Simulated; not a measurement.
## Charge state +1 of Ti_C in C (Fd-3m)

Wanted: the geometry of Ti_C at charge +1 in C (Fd-3m), and the states that it brings. We take a cell of 128 host atoms with 1 C taken out and 1 Ti put in.

Program: an electronic-structure code. Level of theory: plane-wave PAW DFT, PBEsol; relaxation and single points of a defect supercell at fixed charge in a uniform background. Results are calculated unless marked as measured.

## (1) Set-up

The cell holds 128 atoms: 127 C and 1 Ti. Cell: a = 10.052 Å, b = 10.052 Å, c = 10.052 Å, α = 60.0°, β = 60.0°, γ = 60.0°. It derives from C (space group Fd-3m). Nearest the centre at fractional (0.500, 0.500, 0.500): Ti85 at 0.00 Å, C86 at 1.54 Å, C54 at 1.54 Å, C78 at 1.54 Å, C84 at 1.54 Å, C53 at 2.51 Å, C55 at 2.51 Å, C83 at 2.51 Å. The cell carries charge +1.

The host's dielectric constants go in as inputs: 5.87 for the electrons alone, 5.87 with the ions, from a response run on this crystal (DFPT, PBEsol) at that run's own cell.

The cell's shortest repeat is 10.1 Å.

Spin is on, and the cell's moment is fixed at 1 μB.

## (2) Geometry, PBEsol

Random displacements of about 0.05 Å break the site symmetry at the start, so that the relaxation can reach a distorted minimum if there is one. Forces are taken at one point at (¼, ¼, ¼). The cell holds 1 electron fewer than the neutral one, with a uniform background that keeps it neutral on the whole. The electron count is odd, so at least one spin is unpaired; this run locks the moment at 1 μB.

Contents of qp1_M1.relax/input.yaml:

```yaml
crystal:
  lattice:
    - [0.0, 1.77688093, 1.77688093]
    - [1.77688093, 0.0, 1.77688093]
    - [1.77688093, 1.77688093, 0.0]
  atoms:
    - { symbol: C, position: [0.0, 0.0, 0.0] }
    - { symbol: C, position: [0.25, 0.25, 0.25] }
  supercell: [4, 4, 4]
  defects: [{ substitution: { at: 84, symbol: Ti } }]
total_charge: 1
basis:
  ecutwfc: 420
  xc_grid: 2
hamiltonian:
  xc: pbesol
  pseudopotentials: { kind: paw, paw: { folder: soft_1 }, xc_functional: pbe }
kpoints:
  mp_grid: { grid: [1, 1, 1], shift: [0.25, 0.25, 0.25] }
magnetization:
  spin_polarized: true
  initial_magnetization: 1
  spin_locking: { lock_magnetization: hard }
scf:
  occupations: { method: fixed }
  max_iter: 100
output:
  forces: true
  charged_corrections: { epsilon: 5.87, static_epsilon: 5.87 }
relax:
  f_tol: 0.02
  max_steps: 80
  random_displacement: { amplitude: 0.05, seed: 9488 }
checkpoint:
  write: "../qp1_M1.relax.run"
  compress: false
  write_wavefunctions: true
  write_every: 100000
```

Started as:

```console
> dft run input.yaml --threads 4 --pin off --max-ram 7536MiB --backend cpu --events-out ev --progress --plain --runs-dir out
```

Numbers of over 12 decimals in the logs are rounded to 6 here.

Output:

```text
[... repeated set-up lines and file paths are left out, and long positions are rounded to six places ...]
Engine: dft, aarch64-unknown-linux-gnu
Pseudopotentials: kind: paw
Pseudopotential: C, paw, valence charge 4, recommended cutoff 420 eV (normal), soft_1/C.paw
Pseudopotential: Ti, paw, valence charge 12, recommended cutoff 420 eV (normal), soft_1/Ti.paw
Functional definition: PBEsol
  exchange = pbesol_x
  correlation = pbesol_c
Crystal: 128 atoms, lattice volume = 718.100 Å³
Basis set: ecut = 420 eV, 14163 PW (Γ), exchange–correlation on 144×144×144 points (8 copies of the dense FFT grid, shifted against one another)
Bands: 388, of which v1, the nominal top of the filled ones, is band 260 counted from 1 (259 counted from 0)
Symmetry: 1 space group operations
k-points: 1
Non-local potential: C, projectors of the file, l = 0: 2, l = 1: 2, l = 2: 1
Non-local potential: Ti, projectors of the file, l = 0: 3, l = 1: 2, l = 2: 3, l = 3: 1
PAW form: soft (Blöchl's): semilocal exchange-correlation on the pseudo side does not see the compensation charge
PAW frozen core: C, regenerated for the run's functional, and the local potential with it (the file was generated under x = pbe(κ = 0.804, μ = 0.219515), c = pbe(β = 0.066725))
PAW frozen core: Ti, regenerated for the run's functional, and the local potential with it (the file was generated under x = pbe(κ = 0.804, μ = 0.219515), c = pbe(β = 0.066725))
PAW one-centre angular grid: C, 110 points (default); XC on 64 Gauss nodes
PAW one-centre angular grid: Ti, 590 points (default); XC on 64 Gauss nodes
Initial density: superposition of atomic densities (chi_scale 0.1, normalization cell, long waves kept (reshape's long-wave potential 0.29 eV rms))
Starting moments: Σ|m| = 1 μB on 128 of 128 sites
Initial wavefunctions: pseudopotential atomic-orbital guess
Functional: x = pbesol(κ = 0.804, μ = 0.123457), c = pbesol(β = 0.046)
SCF iter   1: F=—  HF=-33852.050967 eV  |F-HF|=—  |Δ(HF+E_count)|=         —  Δρ=8.94e-2 (↑8.94e-2 ↓8.90e-2)  dr2=3.78e2  dr2_m=1.08e-2  M=1.000 μB ∫|m|=1.000 μB  β_m=0.30  ethr=3.10e-3  ⟨swp⟩=4.0  Hψ=2612  notcnv=0  defer=252
preconditioner: auto → Resta (q_TF=auto, 2.585 Å⁻¹)  ε∞=4.4  [insulator: Δε(μ)=0.283 eV  Ē_g=16.968 eV  n_scr=180 (ndim 8)  ℏωp=31.3 eV  f_vac=0.000  ε∞_Penn≈4.4]
spin=Collinear: Resta preconditioning applied to the charge; magnetization (m = ρ↑ − ρ↓) channel mixes plain (no charge-response kernel on spin).
SCF iter   2: F=—  HF=-33807.680452 eV  |F-HF|=—  |Δ(HF+E_count)|=    4.44e1  Δρ=5.50e-2 (↑5.50e-2 ↓5.45e-2)  dr2=6.11e1  dr2_m=1.09e-2  M=1.000 μB ∫|m|=1.005 μB  β_m=0.35  ethr=3.10e-3  ⟨swp⟩=4.0  Hψ=1342  notcnv=0  defer=252
SCF iter   3: F=—  HF=-33794.101342 eV  |F-HF|=—  |Δ(HF+E_count)|=    1.36e1  Δρ=3.60e-2 (↑3.60e-2 ↓3.57e-2)  dr2=2.67e1  dr2_m=4.38e-3  M=1.000 μB ∫|m|=1.012 μB  β_m=0.64  ethr=3.10e-3  ⟨swp⟩=2.0  Hψ=1316  notcnv=0  defer=252
SCF iter   4: F=—  HF=-33783.983978 eV  |F-HF|=—  |Δ(HF+E_count)|=    1.01e1  Δρ=4.55e-3 (↑4.55e-3 ↓4.53e-3)  dr2=7.91e-1  dr2_m=6.19e-5  M=1.000 μB ∫|m|=1.047 μB  β_m=0.70  ethr=3.10e-3  ⟨swp⟩=3.0  Hψ=1056  notcnv=0  defer=252
SCF iter   5: F=—  HF=-33783.945431 eV  |F-HF|=—  |Δ(HF+E_count)|=   3.85e-2  Δρ=1.85e-3 (↑1.79e-3 ↓1.85e-3)  dr2=5.50e-2  dr2_m=2.08e-3  M=1.000 μB ∫|m|=1.051 μB  β_m=0.85  ethr=1.52e-4  ⟨swp⟩=4.0  Hψ=1057  notcnv=0  defer=253
SCF iter   6: F=—  HF=-33783.962408 eV  |F-HF|=—  |Δ(HF+E_count)|=   1.70e-2  Δρ=6.59e-4 (↑4.01e-4 ↓6.59e-4)  dr2=1.06e-2  dr2_m=5.02e-4  M=1.000 μB ∫|m|=1.047 μB  β_m=0.90  ethr=1.06e-5  ⟨swp⟩=3.0  Hψ=1331  notcnv=0  defer=253
SCF iter   7: F=—  HF=-33783.961530 eV  |F-HF|=—  |Δ(HF+E_count)|=   8.79e-4  Δρ=2.32e-4 (↑2.32e-4 ↓2.07e-4)  dr2=1.34e-3  dr2_m=2.49e-5  M=1.000 μB ∫|m|=1.046 μB  β_m=0.78  ethr=2.05e-6  ⟨swp⟩=3.0  Hψ=1059  notcnv=0  defer=253
SCF iter   8: F=—  HF=-33783.960555 eV  |F-HF|=—  |Δ(HF+E_count)|=   9.75e-4  Δρ=1.10e-4 (↑8.18e-5 ↓1.10e-4)  dr2=8.97e-5  dr2_m=2.40e-5  M=1.000 μB ∫|m|=1.046 μB  β_m=0.89  ethr=2.58e-7  ⟨swp⟩=2.0  Hψ=1299  notcnv=0  defer=251
SCF iter   9: F=—  HF=-33783.960548 eV  |F-HF|=—  |Δ(HF+E_count)|=   7.22e-6  Δρ=2.70e-5 (↑2.37e-5 ↓2.70e-5)  dr2=4.24e-5  dr2_m=1.21e-7  M=1.000 μB ∫|m|=1.047 μB  β_m=0.86  ethr=1.73e-8  ⟨swp⟩=3.0  Hψ=1060  notcnv=0  defer=251
SCF iter  10: F=—  HF=-33783.960543 eV  |F-HF|=—  |Δ(HF+E_count)|=   4.19e-6  Δρ=6.36e-6 (↑4.31e-6 ↓6.36e-6)  dr2=7.61e-7  dr2_m=5.89e-8  M=1.000 μB ∫|m|=1.047 μB  β_m=0.80  ethr=1.93e-9  ⟨swp⟩=2.5  Hψ=2126  notcnv=0
SCF iter  11: F=-33783.960543 eV  HF=-33783.960543 eV  |F-HF|=3.89e-8  |Δ(HF+E_count)|=   7.63e-8  Δρ=1.88e-6 (↑1.08e-6 ↓1.88e-6)  dr2=5.49e-8  dr2_m=6.38e-9  M=1.000 μB ∫|m|=1.047 μB  ethr=1.47e-10  ⟨swp⟩=3.0  Hψ=1313  notcnv=0
SCF 1 converged in 11 iterations: F = -33783.960543 eV  dr2 = 5.49e-8
  greatest PAW one-centre occupation: 0.999 electrons in one spin orbital (limit 2), on the Ti atom at site 84 (counted from 0), in its partial waves of l = 1
relax step   1: F+E_penalty+E_count = -33783.96054330 eV  Δ(F+E_penalty+E_count) = +0.000e0 eV  max|allowed force component| = 1.309e1 eV/Å  Δτ_max = 0.0000 Å  (11 SCF iters, dr2 threshold 1.00e-5 eV, accepted)
[... the SCF cycles and remarks between the steps are left out from here to the last step ...]
relax step   2: F+E_penalty+E_count = -33797.87537945 eV  Δ(F+E_penalty+E_count) = -1.391e1 eV  max|allowed force component| = 6.006e0 eV/Å  Δτ_max = 0.1607 Å  (8 SCF iters, dr2 threshold 1.00e-4 eV, accepted)
relax step   3: F+E_penalty+E_count = -33801.54266062 eV  Δ(F+E_penalty+E_count) = -3.667e0 eV  max|allowed force component| = 2.096e0 eV/Å  Δτ_max = 0.2000 Å  (7 SCF iters, dr2 threshold 1.00e-4 eV, accepted)
relax step   4: F+E_penalty+E_count = -33801.78257730 eV  Δ(F+E_penalty+E_count) = -2.399e-1 eV  max|allowed force component| = 1.432e0 eV/Å  Δτ_max = 0.2000 Å  (7 SCF iters, dr2 threshold 1.00e-4 eV, accepted)
relax step   5: F+E_penalty+E_count = -33801.91569912 eV  Δ(F+E_penalty+E_count) = -1.331e-1 eV  max|allowed force component| = 7.266e-1 eV/Å  Δτ_max = 0.0536 Å  (5 SCF iters, dr2 threshold 1.00e-4 eV, accepted)
relax step   6: F+E_penalty+E_count = -33801.96813885 eV  Δ(F+E_penalty+E_count) = -5.244e-2 eV  max|allowed force component| = 5.347e-1 eV/Å  Δτ_max = 0.2000 Å  (7 SCF iters, dr2 threshold 1.00e-4 eV, accepted)
relax step   7: F+E_penalty+E_count = -33802.01754182 eV  Δ(F+E_penalty+E_count) = -4.940e-2 eV  max|allowed force component| = 1.361e-1 eV/Å  Δτ_max = 0.0817 Å  (6 SCF iters, dr2 threshold 7.37e-5 eV, accepted)
relax step   8: F+E_penalty+E_count = -33802.02062447 eV  Δ(F+E_penalty+E_count) = -3.083e-3 eV  max|allowed force component| = 2.467e-2 eV/Å  Δτ_max = 0.0171 Å  (6 SCF iters, dr2 threshold 1.20e-6 eV, accepted)
relax step   9: F+E_penalty+E_count = -33802.02068038 eV  Δ(F+E_penalty+E_count) = -5.591e-5 eV  max|allowed force component| = 1.108e-2 eV/Å  Δτ_max = 0.0025 Å  (6 SCF iters, accepted)
relax step  10: F+E_penalty+E_count = -33802.02070743 eV  Δ(F+E_penalty+E_count) = -2.705e-5 eV  max|allowed force component| = 5.021e-3 eV/Å  Δτ_max = 0.0006 Å  (5 SCF iters, accepted)
relax step  11: F+E_penalty+E_count = -33802.02071199 eV  Δ(F+E_penalty+E_count) = -4.557e-6 eV  max|allowed force component| = 4.155e-3 eV/Å  Δτ_max = 0.0004 Å  (6 SCF iters, accepted)
SCF iter   1: F=—  HF=-33802.020719 eV  |F-HF|=—  |Δ(HF+E_count)|=         —  Δρ=3.18e-5 (↑1.52e-5 ↓3.18e-5)  dr2=7.51e-6  dr2_m=1.29e-6  M=1.000 μB ∫|m|=1.075 μB  β_m=0.30  ethr=1.35e-8  ⟨swp⟩=4.0  Hψ=1463  notcnv=0  defer=248
SCF iter   2: F=—  HF=-33802.020718 eV  |F-HF|=—  |Δ(HF+E_count)|=   5.79e-7  Δρ=2.17e-5 (↑1.12e-5 ↓2.17e-5)  dr2=2.94e-6  dr2_m=6.29e-7  M=1.000 μB ∫|m|=1.075 μB  β_m=0.59  ethr=1.45e-9  ⟨swp⟩=2.0  Hψ=1052  notcnv=0  defer=248
SCF iter   3: F=—  HF=-33802.020718 eV  |F-HF|=—  |Δ(HF+E_count)|=   1.30e-7  Δρ=6.37e-6 (↑2.18e-6 ↓6.37e-6)  dr2=3.23e-7  dr2_m=7.05e-8  M=1.000 μB ∫|m|=1.075 μB  β_m=0.60  ethr=5.66e-10  ⟨swp⟩=2.5  Hψ=1050  notcnv=0  defer=248
iter 4 did not close the SCF: its close was put off for a magnetic moment that had not settled (scf_convergence_deferred on its scf_iter line)
SCF iter   4: F=-33802.020718 eV  HF=-33802.020718 eV  |F-HF|=9.19e-9  |Δ(HF+E_count)|=   9.52e-9  Δρ=1.61e-6 (↑1.07e-6 ↓1.61e-6)  dr2=2.21e-8  dr2_m=6.76e-9  M=1.000 μB ∫|m|=1.075 μB  β_m=0.66  ethr=1.93e-11  ⟨swp⟩=4.0  Hψ=1877  notcnv=0
iter 5 did not close the SCF: its close was put off for a magnetic moment that had not settled (scf_convergence_deferred on its scf_iter line)
SCF iter   5: F=-33802.020718 eV  HF=-33802.020718 eV  |F-HF|=9.47e-9  |Δ(HF+E_count)|=   6.62e-9  Δρ=6.66e-7 (↑6.63e-7 ↓6.66e-7)  dr2=1.17e-8  dr2_m=9.98e-10  M=1.000 μB ∫|m|=1.075 μB  β_m=0.62  ethr=4.25e-12  ⟨swp⟩=1.0  Hψ=1843  notcnv=0
SCF iter   6: F=-33802.020718 eV  HF=-33802.020718 eV  |F-HF|=1.46e-11  |Δ(HF+E_count)|=  4.58e-10  Δρ=3.12e-7 (↑1.94e-7 ↓3.12e-7)  dr2=5.02e-10  dr2_m=3.09e-10  M=1.000 μB ∫|m|=1.075 μB  ethr=2.26e-12  ⟨swp⟩=1.0  Hψ=1834  notcnv=0
SCF 12 converged in 6 iterations: F = -33802.020718 eV  dr2 = 5.02e-10
relax step  12: F+E_penalty+E_count = -33802.02071785 eV  Δ(F+E_penalty+E_count) = -5.861e-6 eV  max|allowed force component| = 3.248e-3 eV/Å  Δτ_max = 0.0004 Å  (6 SCF iters, accepted)
NSCF: frozen V_eff on 1 k-points
the band table was solved once a step of the walk had ended and its energy, with any forces and stress, was formed, with the checks that follow a solve (3606 applications of the Hamiltonian). They found nothing against the state; [...]
SCF converged after 6 iterations
Stability checked in part: among states of this total moment the steps that led to this state did not find it unstable. No probe was made; neither looks for a lower state of another moment (fixed_total_moment; see scf.lower_state_search)
Magnetization: 1.0000 μB (260.0000 up, 259.0000 down)
Absolute magnetization: 1.0763 μB (∫|ρ↑−ρ↓|, with the PAW one-centre terms)
Spin contamination: 0.0008 ħ² per cell (⟨S²⟩ above its minimum at these occupations)
Per-site moments (μB) at R_I (Å): [(0.000633157, 0.633807), (0.00264925, 0.633597), (0.000917361, 0.632595), [... 125 left out ...]
Free energy (F): -33802.020718 eV
Harris-Foulkes:  -33802.020718 eV  (|F-HF|=1.46e-11)
Internal energy: -33802.020718 eV  (E = F + TS)
E sigma→0 (E₀):  -33802.020718 eV
Fermi energy:    13.748612 (↑ 13.748612, ↓ 13.725527) eV
--- Per-component energies (eV) ---
  E_band       = 2219.525247
  E_kinetic    = 11748.257552
  E_local      = -7878.362755  (includes V_loc(G=0)·N_el)
  E_nonlocal   = 2986.389867
  E_hartree    = 2076.971220
  E_xc         = -6143.723514
  E_vxc        = -7613.943685  (∫ρ·V_xc dr)
  E_paw        = -13226.852845  (= ΣΔE_a)
  E_vpaw       = -1176.760760  (= ΣTr[D̂ρ^β])
  E_aug_tail   = 0.002504  (compensation charges beyond the density's cutoff)
  E_ewald      = -23367.521893
  E_core_change = 2.819146  (= ΣΔE_core)
  E_smearing   = -0.000000  (= −TS)
  E_closure    = 0.000000  (closes the sum)
  E_deformation_potential = 22.180800  (in the stress; not in F)
  Σ components = -33802.020718   (vs F -33802.020718, Δ=0.00e0)
--- Forces (eV/Å), atoms counted from 1 ---
  atom   1  C      0.00065681     0.00028958     0.00020511
  atom   2  C     -0.00017044     0.00019288     0.00038825
  [... 50 atoms left out ...]
  atom  53  C      0.00109562    -0.00058713    -0.00082993
  atom  54  C     -0.00094004     0.00285550     0.00096660
  atom  55  C      0.00163490    -0.00188742    -0.00143739
  [... 5 atoms left out ...]
  atom  61  C      0.00155054    -0.00096959    -0.00159449
  [... 16 atoms left out ...]
  atom  78  C      0.00255505     0.00181036    -0.00195058
  atom  79  C     -0.00058155     0.00010357    -0.00137497
  [... 4 atoms left out ...]
  atom  84  C     -0.00037279    -0.00324845     0.00317994
  atom  85  Ti    -0.00324441    -0.00064040    -0.00027055
  atom  86  C      0.00044930     0.00134063     0.00096284
  atom  87  C      0.00097586     0.00050551    -0.00106177
  [... 41 atoms left out ...]
  max |Σ_I F_I| component: 1.63e-5 eV/Å
--- Charged-cell corrections in eV (Makov–Payne, q = +1.000 e, ε = 5.870) ---
  F (periodic)     = -33802.020718  (uncorrected; the corrections below are reported, never added to it)
  E_corr1          = +0.395605  (monopole, q²α_M/2εL)
  F Makov-Payne    = -33801.625113  (F + E_corr1; no measured alignment; for a localised charge, not one spread in a band: unchecked)
  no potential alignment in this run, which stands beside a crystal: run the host's input off dft write-host-input, and read the two finished runs by dft place-levels (neither reads a slab, a wire or a sheet, whose cell leaves a vacuum)
--- Band table (eV) ---
  k-point 0 ↑: bands = ["-41.4180", "-18.3532", "-18.2604", "-18.0534", [... 380 left out ...] "24.5663", "24.6046", "24.6165", "24.6872"]
  k-point 0 ↓: bands = ["-41.2178", "-18.0867", "-18.0016", "-17.9760", [... 380 left out ...] "24.5770", "24.6162", "24.6241", "24.6969"]
--- Relaxed structure (12 steps of the walk, 12 accepted, 0 SCFs on fresh bases) ---
  F+E_penalty+E_count = -33802.02071785 eV   max|allowed force component| = 3.248e-3 eV/Å
  atoms:
    - { symbol: C, position: [0.000426, -0.000220, 0.000455] }
    - { symbol: C, position: [0.062878, 0.062335, 0.062914] }
    [... 50 atoms left out ...]
    - { symbol: C, position: [0.241880, 0.502233, 0.504261] }
    - { symbol: C, position: [0.267223, 0.579590, 0.584545] }
    - { symbol: C, position: [0.243372, 0.500100, 0.758273] }
    [... 5 atoms left out ...]
    - { symbol: C, position: [0.244395, 0.754501, 0.502680] }
    [... 16 atoms left out ...]
    - { symbol: C, position: [0.579687, 0.275828, 0.579498] }
    - { symbol: C, position: [0.501732, 0.243255, 0.756405] }
    [... 4 atoms left out ...]
    - { symbol: C, position: [0.584499, 0.579351, 0.267683] }
    - { symbol: Ti, position: [0.477826, 0.485331, 0.478184] }
    - { symbol: C, position: [0.563848, 0.564322, 0.563916] }
    - { symbol: C, position: [0.499930, 0.499424, 0.749424] }
    [... 41 atoms left out ...]
```

Elapsed: 5.7 min, on 4 threads of Arm Neoverse V2, shared host; peak memory 3.4 GiB.

Relaxation path:

| step | energy less that of the first step (eV) | largest force component (eV/Å) |
| --- | --- | --- |
| 1 | 0.0000 | 13.0874 |
| 2 | -13.9148 | 6.0059 |
| 3 | -17.5821 | 2.0957 |
| 4 | -17.8220 | 1.4315 |
| 5 | -17.9552 | 0.7266 |
| 6 | -18.0076 | 0.5347 |
| 7 | -18.0570 | 0.1361 |
| 8 | -18.0601 | 0.0247 |
| 9 | -18.0601 | 0.0111 |
| 10 | -18.0602 | 0.0050 |
| 11 | -18.0602 | 0.0042 |
| 12 | -18.0602 | 0.0032 |

The atoms that moved most (Å, from the sites as typed, ahead of the random displacement, the mean shift of all atoms taken out):

| atom | dx | dy | dz | length |
| --- | --- | --- | --- | --- |
| Ti85 | -0.258 | -0.314 | -0.260 | 0.483 |
| C54 | 0.279 | -0.167 | -0.199 | 0.381 |
| C84 | -0.198 | -0.164 | 0.278 | 0.378 |
| C78 | -0.139 | 0.241 | -0.137 | 0.310 |
| C115 | -0.046 | 0.010 | 0.061 | 0.077 |
| C55 | 0.061 | 0.010 | -0.045 | 0.076 |
| C53 | 0.047 | -0.029 | -0.040 | 0.069 |
| C83 | -0.040 | -0.028 | 0.047 | 0.068 |

The largest force component ends at 0.0032 eV/Å, within the tolerance of 0.02 eV/Å. The energy fell by 18.06 eV, counted from the randomly displaced start.

Neighbours of Ti85 at the end:

| atom | distance (Å) |
| --- | --- |
| C78 | 1.806 |
| C84 | 1.807 |
| C54 | 1.807 |
| C86 | 2.058 |
| C53 | 2.178 |
| C83 | 2.179 |
| C77 | 2.207 |
| C52 | 2.508 |
| C46 | 2.549 |
| C76 | 2.551 |

[end of part 1 of 2]

[Logs are printed without paths, hosts, clocks, repeated set-up lines and the standing remarks that a program may print on its own settings, such as how far it seeks lower states.]

[Hosts, paths, dates, database ids (printed as entryN), source tags and the programs' standing remarks are cut or masked in the printed files.]

[A defect's name tells the site on which it was built; relaxed atoms can leave that site.]

[For some hosts the program warned that the k-mesh of the response run may be too coarse for force constants and the static dielectric constant; such warnings are not shown here.]
